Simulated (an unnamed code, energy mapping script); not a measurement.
# Spin model of TiClO from collinear orders, part 2 of 3

Aim: the exchange couplings of TiClO from the energies of a few collinear orders, and the ordering temperature that they give.

PBE with U on Ti d by linear response, ortho-atomic projectors; plane waves, U on orthogonalised atomic orbitals unless named otherwise, collinear spin, no spin–orbit coupling.

So far. Step 4 (Parallel start in cell A (6 atoms)): The run ends ferromagnetic.

The database entry behind the starting cell differs from later determinations by our own check (old inner coordinates), so it need not match the best structure at ambient conditions.

**5. Order 2: compensated +−, cell A of 6 atoms**

Level of this step: PBE with U = 5.4 eV on Ti d, ortho-atomic projectors (unnamed code).

This order reverses 4 of the 4 neighbours at 3.21 Å, 0 of the 2 neighbours at 3.38 Å and 0 of the 2 neighbours at 3.79 Å, counted for an average magnetic atom.

The input, input.yaml:

```yaml
crystal:
  lattice:
    - [3.38, 0.0, 0.0]
    - [0.0, 3.79, 0.0]
    - [0.0, 0.0, 8.03]
  atoms:
    - { symbol: Ti, position: [0.0, 0.5, 0.122], spin: 1.0 }
    - { symbol: Ti, position: [0.5, 0.0, 0.878], spin: -1.0 }
    - { symbol: Cl, position: [0.5, 0.5, 0.32] }
    - { symbol: Cl, position: [0.0, 0.0, 0.68] }
    - { symbol: O, position: [0.5, 0.5, 0.935] }
    - { symbol: O, position: [0.0, 0.0, 0.065] }
magnetization:
  spin_polarized: true
kpoints:
  mp_grid: { grid: [8, 7, 4] }
hamiltonian:
  xc: pbe
  hubbard:
    sites:
      - { species: Ti, l: d, u_eff: 5.4 }
      - { site: 0, l: d, u_eff: 5.4, starting_ns: [{ spin: up, occupation_matrix: ti1_major }, { spin: down, occupation_matrix: ti1_minor }] }
      - { site: 1, l: d, u_eff: 5.4, starting_ns: [{ spin: up, occupation_matrix: ti2_minor }, { spin: down, occupation_matrix: ti2_major }] }
    projectors: ortho-atomic
    occupation_matrices:
      ti1_major:
        matrix:
          - [0.834, 0.0, 0.0, -0.303, 0.0]
          - [0.0, 0.192, 0.0, 0.0, 0.0]
          - [0.0, 0.0, 0.112, 0.0, 0.0]
          - [-0.303, 0.0, 0.0, 0.41, 0.0]
          - [0.0, 0.0, 0.0, 0.0, 0.101]
      ti1_minor:
        matrix:
          - [0.084, 0.0, 0.0, 0.068, 0.0]
          - [0.0, 0.18, 0.0, 0.0, 0.0]
          - [0.0, 0.0, 0.1, 0.0, 0.0]
          - [0.068, 0.0, 0.0, 0.189, 0.0]
          - [0.0, 0.0, 0.0, 0.0, 0.091]
      ti2_major:
        matrix:
          - [0.834, 0.0, 0.0, -0.303, 0.0]
          - [0.0, 0.192, 0.0, 0.0, 0.0]
          - [0.0, 0.0, 0.112, 0.0, 0.0]
          - [-0.303, 0.0, 0.0, 0.41, 0.0]
          - [0.0, 0.0, 0.0, 0.0, 0.101]
      ti2_minor:
        matrix:
          - [0.084, 0.0, 0.0, 0.068, 0.0]
          - [0.0, 0.18, 0.0, 0.0, 0.0]
          - [0.0, 0.0, 0.1, 0.0, 0.0]
          - [0.068, 0.0, 0.0, 0.189, 0.0]
          - [0.0, 0.0, 0.0, 0.0, 0.091]
scf:
  occupations: { method: fermi_dirac, width: 0.05 }
output:
  eigenvalues: true
```

Launch:

```
> dft run input.yaml --threads 4 --pin off --max-ram 14336MiB --backend cpu --events-out ev --progress --plain --runs-dir out
```

Numbers of over 12 decimals in the logs are rounded to 6 here.

The log of the run:

```text
[...]
Crystal: 6 atoms, lattice volume = 102.866 Å³
Basis set: ecut = 420 eV, 2029 PW (Γ)
Bands: 32, of which v1, the nominal top of the filled ones, is band 25 counted from 1 (24 counted from 0)
Symmetry: 4 space group operations
[...]
k-points: 60 of 224 (time reversal used)
[...]
Starting moments: Σ|m| = 2 μB on 2 of 6 sites
[...]
SCF iter   1: F=—  HF=-8298.467443 eV  |F-HF|=—  |Δ(HF+E_count)|=         —  Δρ=5.02e-2 (↑5.02e-2 ↓5.02e-2)  dr2=2.43e1  dr2_m=4.33e-1  M=-0.000 μB ∫|m|=2.361 μB  β_m=1.00  ethr=3.10e-3  ⟨swp⟩=6.8  Hψ=17178  notcnv=0
[...]
SCF iter  14: F=-8295.209420 eV  HF=-8295.209420 eV  |F-HF|=6.84e-9  |Δ(HF+E_count)|=   3.01e-7  Δρ=2.07e-6 (↑2.07e-6 ↓2.07e-6)  dr2=6.47e-9  dr2_m=1.94e-9  M=0.000 μB ∫|m|=2.167 μB  ethr=1.27e-10  ⟨swp⟩=3.8  Hψ=10835  notcnv=0
SCF 1 converged in 14 iterations: F = -8295.209420 eV  dr2 = 6.47e-9
[...]
SCF converged after 14 iterations
Magnetization: 0.0000 μB (25.0000 up, 25.0000 down)
Absolute magnetization: 2.1450 μB (∫|ρ↑−ρ↓|, with the PAW one-centre terms)
[...]
Per-site moments (μB) at R_I (Å): [(0.691498, 0.804166), (-0.691500, 0.804166), (0.000711361, 0.957143), (-0.000711169, 0.957143), (0.025537, 0.804166), (-0.025537, 0.804166)]
Free energy (F): -8295.209420 eV
[...]
Internal energy: -8295.209420 eV  (E = F + TS)
E sigma→0 (E₀):  -8295.209420 eV
Fermi energy:    7.445928 eV
[...]
--- Specified on-site occupations, and those of the state reported ---
  electrons in the specified blocks: 4.5860 specified, 4.5845 found
[...]
--- Band table (eV; the first three rows and the last of 120) ---
  k-point 0 ↑: bands = [... 21 lower, 4.1847, 4.3525, 4.7142, 4.9406, 9.3441, 10.3324, 10.4860, 10.5837, ... 3 higher]
  k-point 1 ↑: bands = [... 21 lower, 4.1152, 4.1755, 4.6979, 4.9883, 9.3442, 10.3322, 10.4729, 10.5803, ... 3 higher]
  k-point 2 ↑: bands = [... 21 lower, 4.1265, 4.1575, 4.6809, 5.0199, 9.3444, 10.3319, 10.4765, 10.5770, ... 3 higher]
  k-point 59 ↓: bands = [... 21 lower, 3.4261, 3.9953, 4.0429, 5.1854, 9.6950, 10.1256, 10.2531, 10.7792, ... 3 higher]
Occupation matrices written to <dir>
```

It took 14 s on 4 threads of Arm Neoverse V2, shared host; peak memory 0.63 GiB.

Spin moment in the sphere by atom:

```
atom  spin moment in the sphere (μB)
 Ti1                           0.691
 Ti2                          -0.692
 Cl3                           0.001
 Cl4                          -0.001
  O5                           0.026
  O6                          -0.026
```

The run ends antiferromagnetic, 0.25 meV a magnetic atom below the parallel order of its cell.

**6. Parallel start in cell B (12 atoms)**

The parallel order again, as the reference for this cell.

Edit input.yaml of step 5 so:

```diff
@@ -2,12 +2,18 @@
   lattice:
-    - [3.38, 0.0, 0.0]
     - [0.0, 3.79, 0.0]
-    - [0.0, 0.0, 8.03]
+    - [6.76, 0.0, 0.0]
+    - [-3.38, 0.0, -8.03]
   atoms:
-    - { symbol: Ti, position: [0.0, 0.5, 0.122], spin: 1.0 }
-    - { symbol: Ti, position: [0.5, 0.0, 0.878], spin: -1.0 }
-    - { symbol: Cl, position: [0.5, 0.5, 0.32] }
-    - { symbol: Cl, position: [0.0, 0.0, 0.68] }
-    - { symbol: O, position: [0.5, 0.5, 0.935] }
-    - { symbol: O, position: [0.0, 0.0, 0.065] }
+    - { symbol: Ti, position: [0.5, 0.939, 0.878], spin: 1.0 }
+    - { symbol: Ti, position: [0.5, 0.439, 0.878], spin: 1.0 }
+    - { symbol: Ti, position: [0.0, 0.811, 0.122], spin: 1.0 }
+    - { symbol: Ti, position: [0.0, 0.311, 0.122], spin: 1.0 }
+    - { symbol: Cl, position: [0.5, 0.09, 0.68] }
+    - { symbol: Cl, position: [0.5, 0.59, 0.68] }
+    - { symbol: Cl, position: [0.0, 0.66, 0.32] }
+    - { symbol: Cl, position: [0.0, 0.16, 0.32] }
+    - { symbol: O, position: [0.5, 0.7825, 0.065] }
+    - { symbol: O, position: [0.5, 0.2825, 0.065] }
+    - { symbol: O, position: [0.0, 0.9675, 0.935] }
+    - { symbol: O, position: [0.0, 0.4675, 0.935] }
 magnetization:
@@ -15,3 +21,3 @@
 kpoints:
-  mp_grid: { grid: [8, 7, 4] }
+  mp_grid: { grid: [7, 4, 4] }
 hamiltonian:
@@ -22,3 +28,5 @@
       - { site: 0, l: d, u_eff: 5.4, starting_ns: [{ spin: up, occupation_matrix: ti1_major }, { spin: down, occupation_matrix: ti1_minor }] }
-      - { site: 1, l: d, u_eff: 5.4, starting_ns: [{ spin: up, occupation_matrix: ti2_minor }, { spin: down, occupation_matrix: ti2_major }] }
+      - { site: 1, l: d, u_eff: 5.4, starting_ns: [{ spin: up, occupation_matrix: ti1_major }, { spin: down, occupation_matrix: ti1_minor }] }
+      - { site: 2, l: d, u_eff: 5.4, starting_ns: [{ spin: up, occupation_matrix: ti2_major }, { spin: down, occupation_matrix: ti2_minor }] }
+      - { site: 3, l: d, u_eff: 5.4, starting_ns: [{ spin: up, occupation_matrix: ti2_major }, { spin: down, occupation_matrix: ti2_minor }] }
     projectors: ortho-atomic
```

The log of the run:

```text
[...]
Crystal: 12 atoms, lattice volume = 205.732 Å³
Basis set: ecut = 420 eV, 4021 PW (Γ)
Bands: 64, of which v1, the nominal top of the filled ones, is band 50 counted from 1 (49 counted from 0)
Symmetry: 16 space group operations
[...]
k-points: 28 of 112
[...]
Starting moments: Σ|m| = 4 μB on 4 of 12 sites
[...]
k-point 0 ↑: bands = [... 46 lower, 4.3468, 4.7261, 4.7262, 5.0877, 5.2577, 5.2577, 9.1621, 9.4510, ... 10 higher]
  k-point 1 ↑: bands = [... 46 lower, 4.3471, 4.7102, 4.8533, 5.0884, 5.2605, 5.2605, 9.1623, 9.4439, ... 10 higher]
  k-point 2 ↑: bands = [... 46 lower, 4.3474, 4.6936, 4.9187, 5.0913, 5.2633, 5.2633, 9.1624, 9.4371, ... 10 higher]
  k-point 27 ↓: bands = [... 46 lower, 4.1104, 4.2221, 10.3952, 10.3981, 10.4177, 10.4448, 10.6643, 10.7196, ... 10 higher]
Occupation matrices written to <dir>
[key lines of the parts left out:]
SCF converged after 14 iterations
Magnetization: 4.0000 μB (52.0000 up, 48.0000 down)
Free energy (F): -16590.417793 eV
Fermi energy:    7.413022 eV
```

Wall time 17 s (4 threads); peak memory 1.1 GiB.

The run ends ferromagnetic. For each magnetic atom its energy differs from the parallel run of the first cell by 0.01 meV, an error that one common reference would have brought in.

**7. Run 4 (compensated +−+−; cell B, 12 atoms)**

This order reverses 2 of the 4 neighbours at 3.21 Å, 2 of the 2 neighbours at 3.38 Å and 0 of the 2 neighbours at 3.79 Å, counted for an average magnetic atom.

Edit input.yaml of step 6 so:

```diff
@@ -7,5 +7,5 @@
     - { symbol: Ti, position: [0.5, 0.939, 0.878], spin: 1.0 }
-    - { symbol: Ti, position: [0.5, 0.439, 0.878], spin: 1.0 }
+    - { symbol: Ti, position: [0.5, 0.439, 0.878], spin: -1.0 }
     - { symbol: Ti, position: [0.0, 0.811, 0.122], spin: 1.0 }
-    - { symbol: Ti, position: [0.0, 0.311, 0.122], spin: 1.0 }
+    - { symbol: Ti, position: [0.0, 0.311, 0.122], spin: -1.0 }
     - { symbol: Cl, position: [0.5, 0.09, 0.68] }
@@ -28,5 +28,5 @@
       - { site: 0, l: d, u_eff: 5.4, starting_ns: [{ spin: up, occupation_matrix: ti1_major }, { spin: down, occupation_matrix: ti1_minor }] }
-      - { site: 1, l: d, u_eff: 5.4, starting_ns: [{ spin: up, occupation_matrix: ti1_major }, { spin: down, occupation_matrix: ti1_minor }] }
+      - { site: 1, l: d, u_eff: 5.4, starting_ns: [{ spin: up, occupation_matrix: ti1_minor }, { spin: down, occupation_matrix: ti1_major }] }
       - { site: 2, l: d, u_eff: 5.4, starting_ns: [{ spin: up, occupation_matrix: ti2_major }, { spin: down, occupation_matrix: ti2_minor }] }
-      - { site: 3, l: d, u_eff: 5.4, starting_ns: [{ spin: up, occupation_matrix: ti2_major }, { spin: down, occupation_matrix: ti2_minor }] }
+      - { site: 3, l: d, u_eff: 5.4, starting_ns: [{ spin: up, occupation_matrix: ti2_minor }, { spin: down, occupation_matrix: ti2_major }] }
     projectors: ortho-atomic
```

The log of the run:

```text
[...]
Crystal: 12 atoms, lattice volume = 205.732 Å³
Basis set: ecut = 420 eV, 4021 PW (Γ)
Bands: 64, of which v1, the nominal top of the filled ones, is band 50 counted from 1 (49 counted from 0)
Symmetry: 4 space group operations
[...]
k-points: 40 of 112
[...]
Starting moments: Σ|m| = 4 μB on 4 of 12 sites
[...]
k-point 0 ↑: bands = [... 46 lower, 4.3533, 4.7082, 5.0002, 5.1851, 9.2473, 9.5600, 9.8311, 10.2007, ... 10 higher]
  k-point 1 ↑: bands = [... 46 lower, 4.3526, 4.6917, 5.0610, 5.1838, 9.2463, 9.5543, 9.8236, 10.1976, ... 10 higher]
  k-point 2 ↑: bands = [... 46 lower, 4.3529, 4.6746, 5.1030, 5.1823, 9.2452, 9.5486, 9.8165, 10.1951, ... 10 higher]
  k-point 39 ↓: bands = [... 46 lower, 4.1174, 4.1725, 5.3730, 5.3867, 9.9107, 9.9419, 10.1938, 10.2256, ... 10 higher]
Occupation matrices written to <dir>
[key lines of the parts left out:]
SCF converged after 15 iterations
Magnetization: 0.0000 μB (50.0000 up, 50.0000 down)
Free energy (F): -16590.465562 eV
Fermi energy:    7.418576 eV
```

Elapsed: 16 s, on 4 threads; peak memory 1.2 GiB.

The run ends antiferromagnetic, 11.94 meV a magnetic atom below the parallel order of its cell.

**8. Run 5 (uncompensated +++−; cell B, 12 atoms)**

This order reverses 2 of the 4 neighbours at 3.21 Å, 1 of the 2 neighbours at 3.38 Å and 0 of the 2 neighbours at 3.79 Å, counted for an average magnetic atom.

Edit input.yaml of step 7 so:

```diff
@@ -7,3 +7,3 @@
     - { symbol: Ti, position: [0.5, 0.939, 0.878], spin: 1.0 }
-    - { symbol: Ti, position: [0.5, 0.439, 0.878], spin: -1.0 }
+    - { symbol: Ti, position: [0.5, 0.439, 0.878], spin: 1.0 }
     - { symbol: Ti, position: [0.0, 0.811, 0.122], spin: 1.0 }
@@ -28,3 +28,3 @@
       - { site: 0, l: d, u_eff: 5.4, starting_ns: [{ spin: up, occupation_matrix: ti1_major }, { spin: down, occupation_matrix: ti1_minor }] }
-      - { site: 1, l: d, u_eff: 5.4, starting_ns: [{ spin: up, occupation_matrix: ti1_minor }, { spin: down, occupation_matrix: ti1_major }] }
+      - { site: 1, l: d, u_eff: 5.4, starting_ns: [{ spin: up, occupation_matrix: ti1_major }, { spin: down, occupation_matrix: ti1_minor }] }
       - { site: 2, l: d, u_eff: 5.4, starting_ns: [{ spin: up, occupation_matrix: ti2_major }, { spin: down, occupation_matrix: ti2_minor }] }
```

The log of the run:

```text
[...]
Crystal: 12 atoms, lattice volume = 205.732 Å³
Basis set: ecut = 420 eV, 4021 PW (Γ)
Bands: 64, of which v1, the nominal top of the filled ones, is band 50 counted from 1 (49 counted from 0)
Symmetry: 4 space group operations
[...]
k-points: 28 of 112 (time reversal used)
[...]
Starting moments: Σ|m| = 4 μB on 4 of 12 sites
[...]
k-point 0 ↑: bands = [... 46 lower, 4.3518, 4.7175, 4.8498, 5.1568, 5.2558, 9.2075, 9.4556, 9.6217, ... 10 higher]
  k-point 1 ↑: bands = [... 46 lower, 4.3520, 4.7013, 4.9369, 5.1593, 5.2586, 9.2070, 9.4498, 9.6148, ... 10 higher]
  k-point 2 ↑: bands = [... 46 lower, 4.3523, 4.6844, 4.9872, 5.1632, 5.2614, 9.2066, 9.4442, 9.6081, ... 10 higher]
  k-point 27 ↓: bands = [... 46 lower, 4.1040, 4.2118, 5.3822, 9.9235, 10.2128, 10.3614, 10.4206, 10.4571, ... 10 higher]
Occupation matrices written to <dir>
[key lines of the parts left out:]
SCF converged after 14 iterations
Magnetization: 2.0000 μB (51.0000 up, 49.0000 down)
Free energy (F): -16590.441940 eV
Fermi energy:    7.418102 eV
```

The job ended after 26 s (4 threads; peak memory 1 GiB).

The run ends ferrimagnetic, 6.04 meV a magnetic atom below the parallel order of its cell.

**9. Parallel start in cell C (12 atoms)**

The parallel order again, as the reference for this cell.

This run holds the same structure in another cell (a 3.790 → 3.380 Å, b 6.760 → 7.580 Å, c 8.712 → 8.879 Å, α 112.8 → 115.3°).

Edit input.yaml of step 8 so:

```diff
@@ -2,18 +2,18 @@
   lattice:
-    - [0.0, 3.79, 0.0]
-    - [6.76, 0.0, 0.0]
-    - [-3.38, 0.0, -8.03]
+    - [-3.38, 0.0, 0.0]
+    - [0.0, -7.58, 0.0]
+    - [0.0, 3.79, 8.03]
   atoms:
+    - { symbol: Ti, position: [0.0, 0.311, 0.122], spin: 1.0 }
+    - { symbol: Ti, position: [0.0, 0.811, 0.122], spin: 1.0 }
     - { symbol: Ti, position: [0.5, 0.939, 0.878], spin: 1.0 }
     - { symbol: Ti, position: [0.5, 0.439, 0.878], spin: 1.0 }
-    - { symbol: Ti, position: [0.0, 0.811, 0.122], spin: 1.0 }
-    - { symbol: Ti, position: [0.0, 0.311, 0.122], spin: -1.0 }
-    - { symbol: Cl, position: [0.5, 0.09, 0.68] }
-    - { symbol: Cl, position: [0.5, 0.59, 0.68] }
-    - { symbol: Cl, position: [0.0, 0.66, 0.32] }
-    - { symbol: Cl, position: [0.0, 0.16, 0.32] }
-    - { symbol: O, position: [0.5, 0.7825, 0.065] }
-    - { symbol: O, position: [0.5, 0.2825, 0.065] }
-    - { symbol: O, position: [0.0, 0.9675, 0.935] }
-    - { symbol: O, position: [0.0, 0.4675, 0.935] }
+    - { symbol: Cl, position: [0.5, 0.41, 0.32] }
+    - { symbol: Cl, position: [0.5, 0.91, 0.32] }
+    - { symbol: Cl, position: [0.0, 0.84, 0.68] }
+    - { symbol: Cl, position: [0.0, 0.34, 0.68] }
+    - { symbol: O, position: [0.5, 0.7175, 0.935] }
+    - { symbol: O, position: [0.5, 0.2175, 0.935] }
+    - { symbol: O, position: [0.0, 0.5325, 0.065] }
+    - { symbol: O, position: [0.0, 0.0325, 0.065] }
 magnetization:
@@ -21,3 +21,3 @@
 kpoints:
-  mp_grid: { grid: [7, 4, 4] }
+  mp_grid: { grid: [8, 4, 4] }
 hamiltonian:
@@ -30,3 +30,3 @@
       - { site: 2, l: d, u_eff: 5.4, starting_ns: [{ spin: up, occupation_matrix: ti2_major }, { spin: down, occupation_matrix: ti2_minor }] }
-      - { site: 3, l: d, u_eff: 5.4, starting_ns: [{ spin: up, occupation_matrix: ti2_minor }, { spin: down, occupation_matrix: ti2_major }] }
+      - { site: 3, l: d, u_eff: 5.4, starting_ns: [{ spin: up, occupation_matrix: ti2_major }, { spin: down, occupation_matrix: ti2_minor }] }
     projectors: ortho-atomic
```

The log of the run:

```text
[...]
Crystal: 12 atoms, lattice volume = 205.732 Å³
Basis set: ecut = 420 eV, 4017 PW (Γ)
Bands: 64, of which v1, the nominal top of the filled ones, is band 50 counted from 1 (49 counted from 0)
Symmetry: 16 space group operations
[...]
k-points: 35 of 128
[...]
Starting moments: Σ|m| = 4 μB on 4 of 12 sites
[...]
k-point 0 ↑: bands = [... 46 lower, 4.4845, 4.7261, 4.7262, 4.8329, 4.8329, 5.0877, 9.1621, 9.9294, ... 10 higher]
  k-point 1 ↑: bands = [... 46 lower, 4.2755, 4.7102, 4.8534, 4.8794, 4.8794, 5.0885, 9.1623, 9.9292, ... 10 higher]
  k-point 2 ↑: bands = [... 46 lower, 4.1440, 4.6936, 4.9048, 4.9048, 4.9187, 5.0913, 9.1625, 9.9290, ... 10 higher]
  k-point 34 ↓: bands = [... 46 lower, 4.3520, 4.3520, 9.9913, 9.9913, 10.0163, 10.0163, 10.4248, 10.4248, ... 10 higher]
Occupation matrices written to <dir>
[key lines of the parts left out:]
SCF converged after 15 iterations
Magnetization: 4.0000 μB (52.0000 up, 48.0000 down)
Free energy (F): -16590.417841 eV
Fermi energy:    7.415616 eV
```

The job ended after 24 s (4 threads; peak memory 1.3 GiB; 95 s of CPU time).

The run ends ferromagnetic. For each magnetic atom its energy differs from the parallel run of the first cell by 0.00 meV, an error that one common reference would have brought in.

**10. Compensated +−+− start in cell C (12 atoms)**

This order reverses 2 of the 4 neighbours at 3.21 Å, 0 of the 2 neighbours at 3.38 Å and 2 of the 2 neighbours at 3.79 Å, counted for an average magnetic atom.

Edit input.yaml of step 9 so:

```diff
@@ -7,5 +7,5 @@
     - { symbol: Ti, position: [0.0, 0.311, 0.122], spin: 1.0 }
-    - { symbol: Ti, position: [0.0, 0.811, 0.122], spin: 1.0 }
+    - { symbol: Ti, position: [0.0, 0.811, 0.122], spin: -1.0 }
     - { symbol: Ti, position: [0.5, 0.939, 0.878], spin: 1.0 }
-    - { symbol: Ti, position: [0.5, 0.439, 0.878], spin: 1.0 }
+    - { symbol: Ti, position: [0.5, 0.439, 0.878], spin: -1.0 }
     - { symbol: Cl, position: [0.5, 0.41, 0.32] }
@@ -28,5 +28,5 @@
       - { site: 0, l: d, u_eff: 5.4, starting_ns: [{ spin: up, occupation_matrix: ti1_major }, { spin: down, occupation_matrix: ti1_minor }] }
-      - { site: 1, l: d, u_eff: 5.4, starting_ns: [{ spin: up, occupation_matrix: ti1_major }, { spin: down, occupation_matrix: ti1_minor }] }
+      - { site: 1, l: d, u_eff: 5.4, starting_ns: [{ spin: up, occupation_matrix: ti1_minor }, { spin: down, occupation_matrix: ti1_major }] }
       - { site: 2, l: d, u_eff: 5.4, starting_ns: [{ spin: up, occupation_matrix: ti2_major }, { spin: down, occupation_matrix: ti2_minor }] }
-      - { site: 3, l: d, u_eff: 5.4, starting_ns: [{ spin: up, occupation_matrix: ti2_major }, { spin: down, occupation_matrix: ti2_minor }] }
+      - { site: 3, l: d, u_eff: 5.4, starting_ns: [{ spin: up, occupation_matrix: ti2_minor }, { spin: down, occupation_matrix: ti2_major }] }
     projectors: ortho-atomic
```

The log of the run:

```text
[...]
Crystal: 12 atoms, lattice volume = 205.732 Å³
Basis set: ecut = 420 eV, 4017 PW (Γ)
Bands: 64, of which v1, the nominal top of the filled ones, is band 50 counted from 1 (49 counted from 0)
Symmetry: 4 space group operations
[...]
k-points: 50 of 128
[...]
Starting moments: Σ|m| = 4 μB on 4 of 12 sites
[...]
k-point 0 ↑: bands = [... 46 lower, 4.4884, 4.7133, 4.7863, 4.9789, 9.3851, 10.0834, 10.2373, 10.2904, ... 10 higher]
  k-point 1 ↑: bands = [... 46 lower, 4.3089, 4.6970, 4.8697, 4.9993, 9.3853, 10.0840, 10.2528, 10.3267, ... 10 higher]
  k-point 2 ↑: bands = [... 46 lower, 4.1534, 4.6800, 4.9128, 5.0149, 9.3856, 10.0845, 10.2695, 10.3603, ... 10 higher]
  k-point 49 ↓: bands = [... 46 lower, 4.3326, 4.3326, 5.2357, 5.2357, 9.5398, 9.5398, 9.7856, 9.7856, ... 10 higher]
Occupation matrices written to <dir>
[key lines of the parts left out:]
SCF converged after 16 iterations
Magnetization: 0.0000 μB (50.0000 up, 50.0000 down)
Free energy (F): -16590.417887 eV
Fermi energy:    7.481626 eV
```

The job ended after 19 s (4 threads; peak memory 1.4 GiB).

The run ends antiferromagnetic, 0.01 meV a magnetic atom below the parallel order of its cell.

[end of part 2 of 3]

[Logs and program files are shortened in this print: banners, set-up blocks, solver, clock and traceback lines can be left out without a mark of their own.]

[Logs are printed without paths, hosts, clocks, repeated set-up lines and the standing remarks that a program may print on its own settings, such as how far it seeks lower states.]

[Hosts, paths, dates, database ids (printed as entryN), source tags and the programs' standing remarks are cut or masked in the printed files.]

[Where a cell is said to come from a database of computed structures, the database is the Materials Project.]
